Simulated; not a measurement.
# C_Mg (0) in a 72-atom cell of MgF2 (P4_2/mnm)

How does the lattice of MgF2 (P4_2/mnm) respond to C_Mg at charge 0, and which states lie at the filling edge? The model is a cell of 72 host atoms with 1 Mg taken out and 1 C put in.

Calculated with an electronic-structure code; plane-wave PAW DFT, PBEsol; relaxation and single points of a defect supercell.

### Step 1. The starting structure

The cell holds 72 atoms: 23 Mg, 48 F and 1 C. Cell: a = 9.279 Å, b = 9.279 Å, c = 9.191 Å, α = 90.0°, β = 90.0°, γ = 90.0°. It derives from MgF2 (space group P4_2/mnm). Nearest the centre at fractional (0.500, 0.500, 0.667): C68 at 0.00 Å, F15 at 1.99 Å, F71 at 1.99 Å, F28 at 2.00 Å, F54 at 2.00 Å, F34 at 2.00 Å, F48 at 2.00 Å, Mg62 at 3.06 Å.

Known beforehand: the electronic dielectric constant, (2.03, 2.03, 2.06), and the static one, (5.73, 5.73, 4.84), from a response run on this crystal (DFPT, PBEsol) at that run's own cell.

The cell's shortest repeat is 9.2 Å.

### Step 2. Relaxation, PBEsol

Each atom starts 0.05 Å or so off its site in a random direction: a symmetric start keeps its symmetry, and would miss off-centre moves and Jahn–Teller distortions. Forces are taken at one point at (¼, ¼, ¼).

Contents of q0.relax/input.yaml:

```yaml
crystal:
  lattice:
    - [9.27873723, 0.0, 0.0]
    - [0.0, 9.27873723, 0.0]
    - [0.0, 0.0, 9.19092355]
  atoms:
    - { symbol: Mg, position: [0.25, 0.25, 0.16666667] }
    - { symbol: Mg, position: [0.0, 0.0, 0.0] }
    - { symbol: F, position: [0.34826869, 0.34826869, 0.0] }
    - { symbol: F, position: [0.40173131, 0.09826869, 0.16666667] }
    - { symbol: F, position: [0.15173131, 0.15173131, 0.0] }
    - { symbol: F, position: [0.09826869, 0.40173131, 0.16666667] }
    - { symbol: Mg, position: [0.25, 0.25, 0.5] }
    - { symbol: Mg, position: [0.0, 0.0, 0.33333333] }
    - { symbol: F, position: [0.34826869, 0.34826869, 0.33333333] }
    - { symbol: F, position: [0.40173131, 0.09826869, 0.5] }
    - { symbol: F, position: [0.15173131, 0.15173131, 0.33333333] }
    - { symbol: F, position: [0.09826869, 0.40173131, 0.5] }
    - { symbol: Mg, position: [0.25, 0.25, 0.83333333] }
    - { symbol: Mg, position: [0.0, 0.0, 0.66666667] }
    - { symbol: F, position: [0.34826869, 0.34826869, 0.66666667] }
    - { symbol: F, position: [0.40173131, 0.09826869, 0.83333333] }
    - { symbol: F, position: [0.15173131, 0.15173131, 0.66666667] }
    - { symbol: F, position: [0.09826869, 0.40173131, 0.83333333] }
    - { symbol: Mg, position: [0.25, 0.75, 0.16666667] }
    - { symbol: Mg, position: [0.0, 0.5, 0.0] }
    - { symbol: F, position: [0.34826869, 0.84826869, 0.0] }
    - { symbol: F, position: [0.40173131, 0.59826869, 0.16666667] }
    - { symbol: F, position: [0.15173131, 0.65173131, 0.0] }
    - { symbol: F, position: [0.09826869, 0.90173131, 0.16666667] }
    - { symbol: Mg, position: [0.25, 0.75, 0.5] }
    - { symbol: Mg, position: [0.0, 0.5, 0.33333333] }
    - { symbol: F, position: [0.34826869, 0.84826869, 0.33333333] }
    - { symbol: F, position: [0.40173131, 0.59826869, 0.5] }
    - { symbol: F, position: [0.15173131, 0.65173131, 0.33333333] }
    - { symbol: F, position: [0.09826869, 0.90173131, 0.5] }
    - { symbol: Mg, position: [0.25, 0.75, 0.83333333] }
    - { symbol: Mg, position: [0.0, 0.5, 0.66666667] }
    - { symbol: F, position: [0.34826869, 0.84826869, 0.66666667] }
    - { symbol: F, position: [0.40173131, 0.59826869, 0.83333333] }
    - { symbol: F, position: [0.15173131, 0.65173131, 0.66666667] }
    - { symbol: F, position: [0.09826869, 0.90173131, 0.83333333] }
    - { symbol: Mg, position: [0.75, 0.25, 0.16666667] }
    - { symbol: Mg, position: [0.5, 0.0, 0.0] }
    - { symbol: F, position: [0.84826869, 0.34826869, 0.0] }
    - { symbol: F, position: [0.90173131, 0.09826869, 0.16666667] }
    - { symbol: F, position: [0.65173131, 0.15173131, 0.0] }
    - { symbol: F, position: [0.59826869, 0.40173131, 0.16666667] }
    - { symbol: Mg, position: [0.75, 0.25, 0.5] }
    - { symbol: Mg, position: [0.5, 0.0, 0.33333333] }
    - { symbol: F, position: [0.84826869, 0.34826869, 0.33333333] }
    - { symbol: F, position: [0.90173131, 0.09826869, 0.5] }
    - { symbol: F, position: [0.65173131, 0.15173131, 0.33333333] }
    - { symbol: F, position: [0.59826869, 0.40173131, 0.5] }
    - { symbol: Mg, position: [0.75, 0.25, 0.83333333] }
    - { symbol: Mg, position: [0.5, 0.0, 0.66666667] }
    - { symbol: F, position: [0.84826869, 0.34826869, 0.66666667] }
    - { symbol: F, position: [0.90173131, 0.09826869, 0.83333333] }
    - { symbol: F, position: [0.65173131, 0.15173131, 0.66666667] }
    - { symbol: F, position: [0.59826869, 0.40173131, 0.83333333] }
    - { symbol: Mg, position: [0.75, 0.75, 0.16666667] }
    - { symbol: Mg, position: [0.5, 0.5, 0.0] }
    - { symbol: F, position: [0.84826869, 0.84826869, 0.0] }
    - { symbol: F, position: [0.90173131, 0.59826869, 0.16666667] }
    - { symbol: F, position: [0.65173131, 0.65173131, 0.0] }
    - { symbol: F, position: [0.59826869, 0.90173131, 0.16666667] }
    - { symbol: Mg, position: [0.75, 0.75, 0.5] }
    - { symbol: Mg, position: [0.5, 0.5, 0.33333333] }
    - { symbol: F, position: [0.84826869, 0.84826869, 0.33333333] }
    - { symbol: F, position: [0.90173131, 0.59826869, 0.5] }
    - { symbol: F, position: [0.65173131, 0.65173131, 0.33333333] }
    - { symbol: F, position: [0.59826869, 0.90173131, 0.5] }
    - { symbol: Mg, position: [0.75, 0.75, 0.83333333] }
    - { symbol: C, position: [0.5, 0.5, 0.66666667] }
    - { symbol: F, position: [0.84826869, 0.84826869, 0.66666667] }
    - { symbol: F, position: [0.90173131, 0.59826869, 0.83333333] }
    - { symbol: F, position: [0.65173131, 0.65173131, 0.66666667] }
    - { symbol: F, position: [0.59826869, 0.90173131, 0.83333333] }
  host:
    repeats: [2, 2, 3]
    atoms:
      - { symbol: Mg, position: [0.5, 0.5, 0.5] }
      - { symbol: Mg, position: [0.0, 0.0, 0.0] }
      - { symbol: F, position: [0.69653738, 0.69653738, 0.0] }
      - { symbol: F, position: [0.80346262, 0.19653738, 0.5] }
      - { symbol: F, position: [0.30346262, 0.30346262, 0.0] }
      - { symbol: F, position: [0.19653738, 0.80346262, 0.5] }
basis:
  ecutwfc: 420
  xc_grid: 2
hamiltonian:
  xc: pbesol
  pseudopotentials: { kind: paw, paw: { folder: soft_1 }, xc_functional: pbe }
kpoints:
  mp_grid: { grid: [1, 1, 1], shift: [0.25, 0.25, 0.25] }
scf:
  occupations: { method: fixed }
  max_iter: 100
output:
  forces: true
  charged_corrections:
    epsilon: [2.03, 2.03, 2.06]
    static_epsilon: [5.73, 5.73, 4.84]
    defect_position: [0.5, 0.5, 0.666667]
relax:
  f_tol: 0.02
  max_steps: 80
  random_displacement: { amplitude: 0.05, seed: 8407 }
checkpoint:
  write: "../q0.relax.run"
  compress: false
  write_wavefunctions: true
  write_every: 100000
```

On the command line:

```console
> dft run input.yaml --threads 4 --pin off --max-ram 15073MiB --backend cpu --events-out ev --progress --plain --runs-dir out
```

Numbers of over 12 decimals in the logs are rounded to 6 here.

Output:

```text
[... repeated set-up lines and file paths are left out, and long positions are rounded to six places ...]
Engine: dft, aarch64-unknown-linux-gnu
Pseudopotentials: kind: paw
Pseudopotential: Mg, paw, valence charge 10, recommended cutoff 420 eV (normal), soft_1/Mg.paw
Pseudopotential: F, paw, valence charge 7, recommended cutoff 420 eV (normal), soft_1/F.paw
Pseudopotential: C, paw, valence charge 4, recommended cutoff 420 eV (normal), soft_1/C.paw
Functional definition: PBEsol
  exchange = pbesol_x
  correlation = pbesol_c
Crystal: 72 atoms, lattice volume = 791.292 Å³
Basis set: ecut = 420 eV, 15483 PW (Γ), exchange–correlation on 128×128×128 points (8 copies of the dense FFT grid, shifted against one another)
Bands: 357, of which v1, the nominal top of the filled ones, is band 285 counted from 1 (284 counted from 0)
Symmetry: 1 space group operations
k-points: 1
Non-local potential: Mg, projectors of the file, l = 0: 3, l = 1: 2, l = 2: 1
Non-local potential: F, projectors of the file, l = 0: 2, l = 1: 2, l = 2: 1
Non-local potential: C, projectors of the file, l = 0: 2, l = 1: 2, l = 2: 1
PAW form: soft (Blöchl's): semilocal exchange-correlation on the pseudo side does not see the compensation charge
PAW frozen core: Mg, regenerated for the run's functional, and the local potential with it (the file was generated under x = pbe(κ = 0.804, μ = 0.219515), c = pbe(β = 0.066725))
PAW frozen core: F, regenerated for the run's functional, and the local potential with it (the file was generated under x = pbe(κ = 0.804, μ = 0.219515), c = pbe(β = 0.066725))
PAW frozen core: C, regenerated for the run's functional, and the local potential with it (the file was generated under x = pbe(κ = 0.804, μ = 0.219515), c = pbe(β = 0.066725))
PAW one-centre angular grid: Mg, 110 points (default); XC on 64 Gauss nodes
PAW one-centre angular grid: F, 110 points (default); XC on 64 Gauss nodes
PAW one-centre angular grid: C, 110 points (default); XC on 64 Gauss nodes
Initial density: superposition of atomic densities (chi_scale 0.1, normalization cell, long waves kept (reshape's long-wave potential 0.52 eV rms))
Initial wavefunctions: pseudopotential atomic-orbital guess
Functional: x = pbesol(κ = 0.804, μ = 0.123457), c = pbesol(β = 0.046)
SCF iter   1: F=—  HF=-82779.645988 eV  |F-HF|=—  |Δ(HF+E_count)|=         —  Δρ=1.15e-1  dr2=7.83e1  ethr=3.10e-3  ⟨swp⟩=5.0  Hψ=1052  notcnv=0  defer=69
preconditioner: auto → Resta (q_TF=auto, 2.583 Å⁻¹)  ε∞=3.1  [insulator: Δε(μ)=2.096 eV  Ē_g=18.088 eV  n_scr=250 (ndim 8)  ℏωp=25.9 eV  f_vac=0.006  ε∞_Penn≈3.1]
SCF iter   2: F=—  HF=-82756.252969 eV  |F-HF|=—  |Δ(HF+E_count)|=    2.34e1  Δρ=4.78e-2  dr2=1.69e1  ethr=3.10e-3  ⟨swp⟩=3.0  Hψ=649  notcnv=0  defer=69
SCF iter   3: F=—  HF=-82752.841246 eV  |F-HF|=—  |Δ(HF+E_count)|=    3.41e0  Δρ=2.07e-2  dr2=3.41e0  ethr=2.96e-3  ⟨swp⟩=4.0  Hψ=648  notcnv=0  defer=69
SCF iter   4: F=—  HF=-82752.069231 eV  |F-HF|=—  |Δ(HF+E_count)|=   7.72e-1  Δρ=8.67e-3  dr2=5.63e-1  ethr=5.99e-4  ⟨swp⟩=3.0  Hψ=531  notcnv=0  defer=70
SCF iter   5: F=—  HF=-82751.977897 eV  |F-HF|=—  |Δ(HF+E_count)|=   9.13e-2  Δρ=3.45e-3  dr2=7.53e-2  ethr=9.87e-5  ⟨swp⟩=3.0  Hψ=545  notcnv=0  defer=70
SCF iter   6: F=—  HF=-82751.979637 eV  |F-HF|=—  |Δ(HF+E_count)|=   1.74e-3  Δρ=1.24e-3  dr2=8.50e-3  ethr=1.32e-5  ⟨swp⟩=3.0  Hψ=463  notcnv=0  defer=70
SCF iter   7: F=—  HF=-82751.987952 eV  |F-HF|=—  |Δ(HF+E_count)|=   8.32e-3  Δρ=7.27e-4  dr2=2.89e-3  ethr=1.49e-6  ⟨swp⟩=2.0  Hψ=484  notcnv=0  defer=70
SCF iter   8: F=—  HF=-82751.987860 eV  |F-HF|=—  |Δ(HF+E_count)|=   9.21e-5  Δρ=1.62e-4  dr2=1.43e-4  ethr=5.06e-7  ⟨swp⟩=2.0  Hψ=484  notcnv=0  defer=70
SCF iter   9: F=—  HF=-82751.988005 eV  |F-HF|=—  |Δ(HF+E_count)|=   1.44e-4  Δρ=5.25e-5  dr2=1.46e-5  ethr=2.50e-8  ⟨swp⟩=2.0  Hψ=481  notcnv=0  defer=70
SCF iter  10: F=-82751.988028 eV  HF=-82751.988031 eV  |F-HF|=2.78e-6  |Δ(HF+E_count)|=   2.58e-5  Δρ=3.18e-5  dr2=4.98e-6  ethr=1.75e-9  ⟨swp⟩=4.0  Hψ=1076  notcnv=0
SCF 1 converged in 10 iterations: F = -82751.988028 eV  dr2 = 4.98e-6
  greatest PAW one-centre occupation: 1.000 electrons in one spin orbital (limit 2), on the Mg atom at site 18 (counted from 0), in its partial waves of l = 0
relax step   1: F+E_penalty+E_count = -82751.98802782 eV  Δ(F+E_penalty+E_count) = +0.000e0 eV  max|allowed force component| = 8.275e-1 eV/Å  Δτ_max = 0.0000 Å  (10 SCF iters, dr2 threshold 1.00e-5 eV, accepted)
[... the SCF cycles and remarks between the steps are left out from here to the last step ...]
relax step   2: F+E_penalty+E_count = -82752.39998219 eV  Δ(F+E_penalty+E_count) = -4.120e-1 eV  max|allowed force component| = 5.591e-1 eV/Å  Δτ_max = 0.0410 Å  (5 SCF iters, dr2 threshold 4.28e-5 eV, accepted)
relax step   3: F+E_penalty+E_count = -82752.71585462 eV  Δ(F+E_penalty+E_count) = -3.159e-1 eV  max|allowed force component| = 1.930e-1 eV/Å  Δτ_max = 0.0454 Å  (6 SCF iters, dr2 threshold 1.95e-5 eV, accepted)
relax step   4: F+E_penalty+E_count = -82752.74313714 eV  Δ(F+E_penalty+E_count) = -2.728e-2 eV  max|allowed force component| = 1.956e-1 eV/Å  Δτ_max = 0.0149 Å  (6 SCF iters, dr2 threshold 4.44e-6 eV, accepted)
relax step   5: F+E_penalty+E_count = -82752.76337269 eV  Δ(F+E_penalty+E_count) = -2.024e-2 eV  max|allowed force component| = 2.637e-1 eV/Å  Δτ_max = 0.0268 Å  (6 SCF iters, dr2 threshold 4.56e-6 eV, accepted)
relax step   6: F+E_penalty+E_count = -82752.84667589 eV  Δ(F+E_penalty+E_count) = -8.330e-2 eV  max|allowed force component| = 4.341e-1 eV/Å  Δτ_max = 0.1374 Å  (7 SCF iters, dr2 threshold 6.95e-5 eV, accepted)
relax step   7: F+E_penalty+E_count = -82752.95025306 eV  Δ(F+E_penalty+E_count) = -1.036e-1 eV  max|allowed force component| = 1.025e0 eV/Å  Δτ_max = 0.1954 Å  (7 SCF iters, dr2 threshold 1.00e-4 eV, accepted)
relax step   8: F+E_penalty+E_count = -82753.21288362 eV  Δ(F+E_penalty+E_count) = -2.626e-1 eV  max|allowed force component| = 5.228e-1 eV/Å  Δτ_max = 0.2000 Å  (6 SCF iters, dr2 threshold 1.00e-4 eV, accepted)
relax step   9: F+E_penalty+E_count = -82753.25894040 eV  Δ(F+E_penalty+E_count) = -4.606e-2 eV  max|allowed force component| = 6.370e-1 eV/Å  Δτ_max = 0.0947 Å  (5 SCF iters, dr2 threshold 7.11e-5 eV, accepted)
relax step  10: F+E_penalty+E_count = -82753.29075961 eV  Δ(F+E_penalty+E_count) = -3.182e-2 eV  max|allowed force component| = 2.668e-1 eV/Å  Δτ_max = 0.0769 Å  (6 SCF iters, dr2 threshold 1.00e-4 eV, accepted)
relax step  11: F+E_penalty+E_count = -82753.30553581 eV  Δ(F+E_penalty+E_count) = -1.478e-2 eV  max|allowed force component| = 1.525e-1 eV/Å  Δτ_max = 0.0469 Å  (6 SCF iters, dr2 threshold 1.25e-5 eV, accepted)
relax step  12: F+E_penalty+E_count = -82753.31333748 eV  Δ(F+E_penalty+E_count) = -7.802e-3 eV  max|allowed force component| = 6.969e-2 eV/Å  Δτ_max = 0.0710 Å  (7 SCF iters, dr2 threshold 4.08e-6 eV, accepted)
relax step  13: F+E_penalty+E_count = -82753.31601524 eV  Δ(F+E_penalty+E_count) = -2.678e-3 eV  max|allowed force component| = 2.616e-2 eV/Å  Δτ_max = 0.0153 Å  (6 SCF iters, dr2 threshold 1.01e-6 eV, accepted)
SCF iter   1: F=—  HF=-82753.318557 eV  |F-HF|=—  |Δ(HF+E_count)|=         —  Δρ=1.68e-3  dr2=1.79e-2  ethr=1.51e-5  ⟨swp⟩=5.0  Hψ=680  notcnv=0  defer=70
SCF iter   2: F=—  HF=-82753.314901 eV  |F-HF|=—  |Δ(HF+E_count)|=   3.66e-3  Δρ=8.54e-4  dr2=2.34e-3  ethr=3.14e-6  ⟨swp⟩=3.0  Hψ=571  notcnv=0  defer=70
SCF iter   3: F=—  HF=-82753.314457 eV  |F-HF|=—  |Δ(HF+E_count)|=   4.43e-4  Δρ=3.47e-4  dr2=6.63e-4  ethr=4.10e-7  ⟨swp⟩=2.0  Hψ=554  notcnv=0  defer=70
SCF iter   4: F=—  HF=-82753.314327 eV  |F-HF|=—  |Δ(HF+E_count)|=   1.30e-4  Δρ=8.48e-5  dr2=3.59e-5  ethr=1.16e-7  ⟨swp⟩=2.0  Hψ=553  notcnv=0  defer=66
SCF iter   5: F=—  HF=-82753.316214 eV  |F-HF|=—  |Δ(HF+E_count)|=   1.89e-3  Δρ=2.77e-5  dr2=3.53e-6  ethr=6.30e-9  ⟨swp⟩=2.0  Hψ=553  notcnv=0  defer=66
SCF iter   6: F=—  HF=-82753.316215 eV  |F-HF|=—  |Δ(HF+E_count)|=   7.91e-7  Δρ=1.65e-5  dr2=1.31e-6  ethr=6.19e-10  ⟨swp⟩=3.0  Hψ=487  notcnv=0  defer=66
SCF iter   7: F=-82753.316215 eV  HF=-82753.316215 eV  |F-HF|=3.65e-8  |Δ(HF+E_count)|=   1.37e-7  Δρ=2.58e-6  dr2=3.75e-8  ethr=1.75e-11  ⟨swp⟩=3.0  Hψ=1413  notcnv=0
SCF 14 converged in 7 iterations: F = -82753.316215 eV  dr2 = 3.75e-8
relax step  14: F+E_penalty+E_count = -82753.31621488 eV  Δ(F+E_penalty+E_count) = -1.996e-4 eV  max|allowed force component| = 1.658e-2 eV/Å  Δτ_max = 0.0186 Å  (7 SCF iters, accepted)
NSCF: frozen V_eff on 1 k-points
the band table was solved once a step of the walk had ended and its energy, with any forces and stress, was formed, with the checks that follow a solve (1469 applications of the Hamiltonian). They found nothing against the state; [...]
SCF converged after 7 iterations
Free energy (F): -82753.316215 eV
Harris-Foulkes:  -82753.316215 eV  (|F-HF|=3.65e-8)
Internal energy: -82753.316215 eV  (E = F + TS)
E sigma→0 (E₀):  -82753.316215 eV
Fermi energy:    4.288791 eV
--- Per-component energies (eV) ---
  E_band       = -9633.564312
  E_kinetic    = 11247.266383
  E_local      = -65467.741752  (includes V_loc(G=0)·N_el)
  E_nonlocal   = 8720.611488
  E_hartree    = 22959.625071
  E_xc         = -4323.397274
  E_vxc        = -5581.438866  (∫ρ·V_xc dr)
  E_paw        = -16277.025596  (= ΣΔE_a)
  E_vpaw       = -4471.542999  (= ΣTr[D̂ρ^β])
  E_aug_tail   = 0.029663  (compensation charges beyond the density's cutoff)
  E_ewald      = -39616.096379
  E_core_change = 3.412182  (= ΣΔE_core)
  E_smearing   = -0.000000  (= −TS)
  E_closure    = 0.000000  (closes the sum)
  Σ components = -82753.316215   (vs F -82753.316215, Δ=0.00e0)
--- Forces (eV/Å), atoms counted from 1 ---
  atom   1  Mg    -0.00250160     0.00111587    -0.00042322
  atom   2  Mg     0.00215438     0.00014586    -0.00174505
  [... 12 atoms left out ...]
  atom  15  F     -0.00492009    -0.01207269    -0.01192279
  [... 12 atoms left out ...]
  atom  28  F     -0.00699095    -0.00082283     0.00562637
  [... 5 atoms left out ...]
  atom  34  F     -0.00400056     0.00565542     0.00528470
  atom  35  F      0.00109431     0.00332802    -0.00246165
  [... 12 atoms left out ...]
  atom  48  F     -0.00250073    -0.00235189     0.01236269
  [... 5 atoms left out ...]
  atom  54  F     -0.01658147     0.00951104    -0.00132594
  [... 1 atom left out ...]
  atom  56  Mg     0.01238905    -0.00226029    -0.00436046
  [... 5 atoms left out ...]
  atom  62  Mg     0.00735999    -0.00180350     0.00011518
  [... 5 atoms left out ...]
  atom  68  C      0.00774495     0.00458272     0.00672542
  [... 2 atoms left out ...]
  atom  71  F      0.00940780     0.00465295     0.00097005
  [... 1 atom left out ...]
  max |Σ_I F_I| component: 1.13e-4 eV/Å
--- Band table (eV) ---
  k-point 0: bands = ["-68.8466", "-68.8408", "-68.8265", "-68.6910", [... 349 left out ...] "17.6308", "17.6716", "17.7122", "17.7408"]
--- Relaxed structure (14 steps of the walk, 14 accepted, 0 SCFs on fresh bases) ---
  F+E_penalty+E_count = -82753.31621488 eV   max|allowed force component| = 1.658e-2 eV/Å
  atoms:
    - { symbol: Mg, position: [0.250310, 0.249998, 0.168534] }
    - { symbol: Mg, position: [-0.004673, -4.1742965842308e-5, 0.001307] }
    [... 12 atoms left out ...]
    - { symbol: F, position: [0.362876, 0.367293, 0.689833] }
    [... 12 atoms left out ...]
    - { symbol: F, position: [0.383664, 0.598708, 0.486482] }
    [... 5 atoms left out ...]
    - { symbol: F, position: [0.400931, 0.566498, 0.810369] }
    - { symbol: F, position: [0.149268, 0.654934, 0.668922] }
    [... 12 atoms left out ...]
    - { symbol: F, position: [0.603871, 0.381375, 0.475270] }
    [... 5 atoms left out ...]
    - { symbol: F, position: [0.584142, 0.389348, 0.845020] }
    [... 1 atom left out ...]
    - { symbol: Mg, position: [0.507204, 0.492514, 0.014811] }
    [... 5 atoms left out ...]
    - { symbol: Mg, position: [0.501211, 0.500503, 0.346950] }
    [... 5 atoms left out ...]
    - { symbol: C, position: [0.470266, 0.480054, 0.699444] }
    [... 2 atoms left out ...]
    - { symbol: F, position: [0.662730, 0.665804, 0.669372] }
    [... 1 atom left out ...]
```

Elapsed: 3.1 min, on 4 threads of Arm Neoverse V1, shared host; peak memory 1.8 GiB; 12 min of CPU time.

Relaxation path:

```
step  energy less that of the first step (eV)  largest force component (eV/Å)
   1                                   0.0000                          0.8275
   2                                  -0.4120                          0.5591
   3                                  -0.7278                          0.1930
   4                                  -0.7551                          0.1956
   5                                  -0.7753                          0.2637
   6                                  -0.8586                          0.4341
   7                                  -0.9622                          1.0252
   8                                  -1.2249                          0.5228
   9                                  -1.2709                          0.6370
  10                                  -1.3027                          0.2668
  11                                  -1.3175                          0.1525
  12                                  -1.3253                          0.0697
  13                                  -1.3280                          0.0262
  14                                  -1.3282                          0.0166
```

The atoms that moved most (Å, from the sites as typed, ahead of the random displacement, the mean shift of all atoms taken out):

```
atom      dx      dy      dz  length
 C68  -0.281  -0.180   0.300   0.449
 F34  -0.013  -0.290  -0.213   0.359
 F15   0.130   0.182   0.211   0.308
 F48   0.046  -0.184  -0.229   0.297
 F28  -0.173   0.009  -0.126   0.214
 F54  -0.137  -0.110   0.106   0.205
 F71   0.097   0.136   0.023   0.168
Mg56   0.061  -0.064   0.135   0.161
```

The largest force component ends at 0.0166 eV/Å, within the tolerance of 0.02 eV/Å. The energy fell by 1.33 eV, counted from the randomly displaced start.

Neighbours of C68 at the end:

```
atom  distance (Å)
 F15         1.448
 F34         1.448
 F54         1.901
 F28         2.385
 F71         2.497
 F48         2.573
Mg56         2.921
  F3         3.250
Mg62         3.258
```

Among the atoms that came to bonding distance: F15–C68 1.45 Å (from 1.99); F34–C68 1.45 Å (from 2.00).

(Continued in part 2 of 2.)

[Logs are printed without paths, hosts, clocks, repeated set-up lines and the standing remarks that a program may print on its own settings, such as how far it seeks lower states.]

[Hosts, paths, dates, database ids (printed as entryN), source tags and the programs' standing remarks are cut or masked in the printed files.]

[A defect's name tells the site on which it was built; relaxed atoms can leave that site.]

[For some hosts the program warned that the k-mesh of the response run may be too coarse for force constants and the static dielectric constant; such warnings are not shown here.]
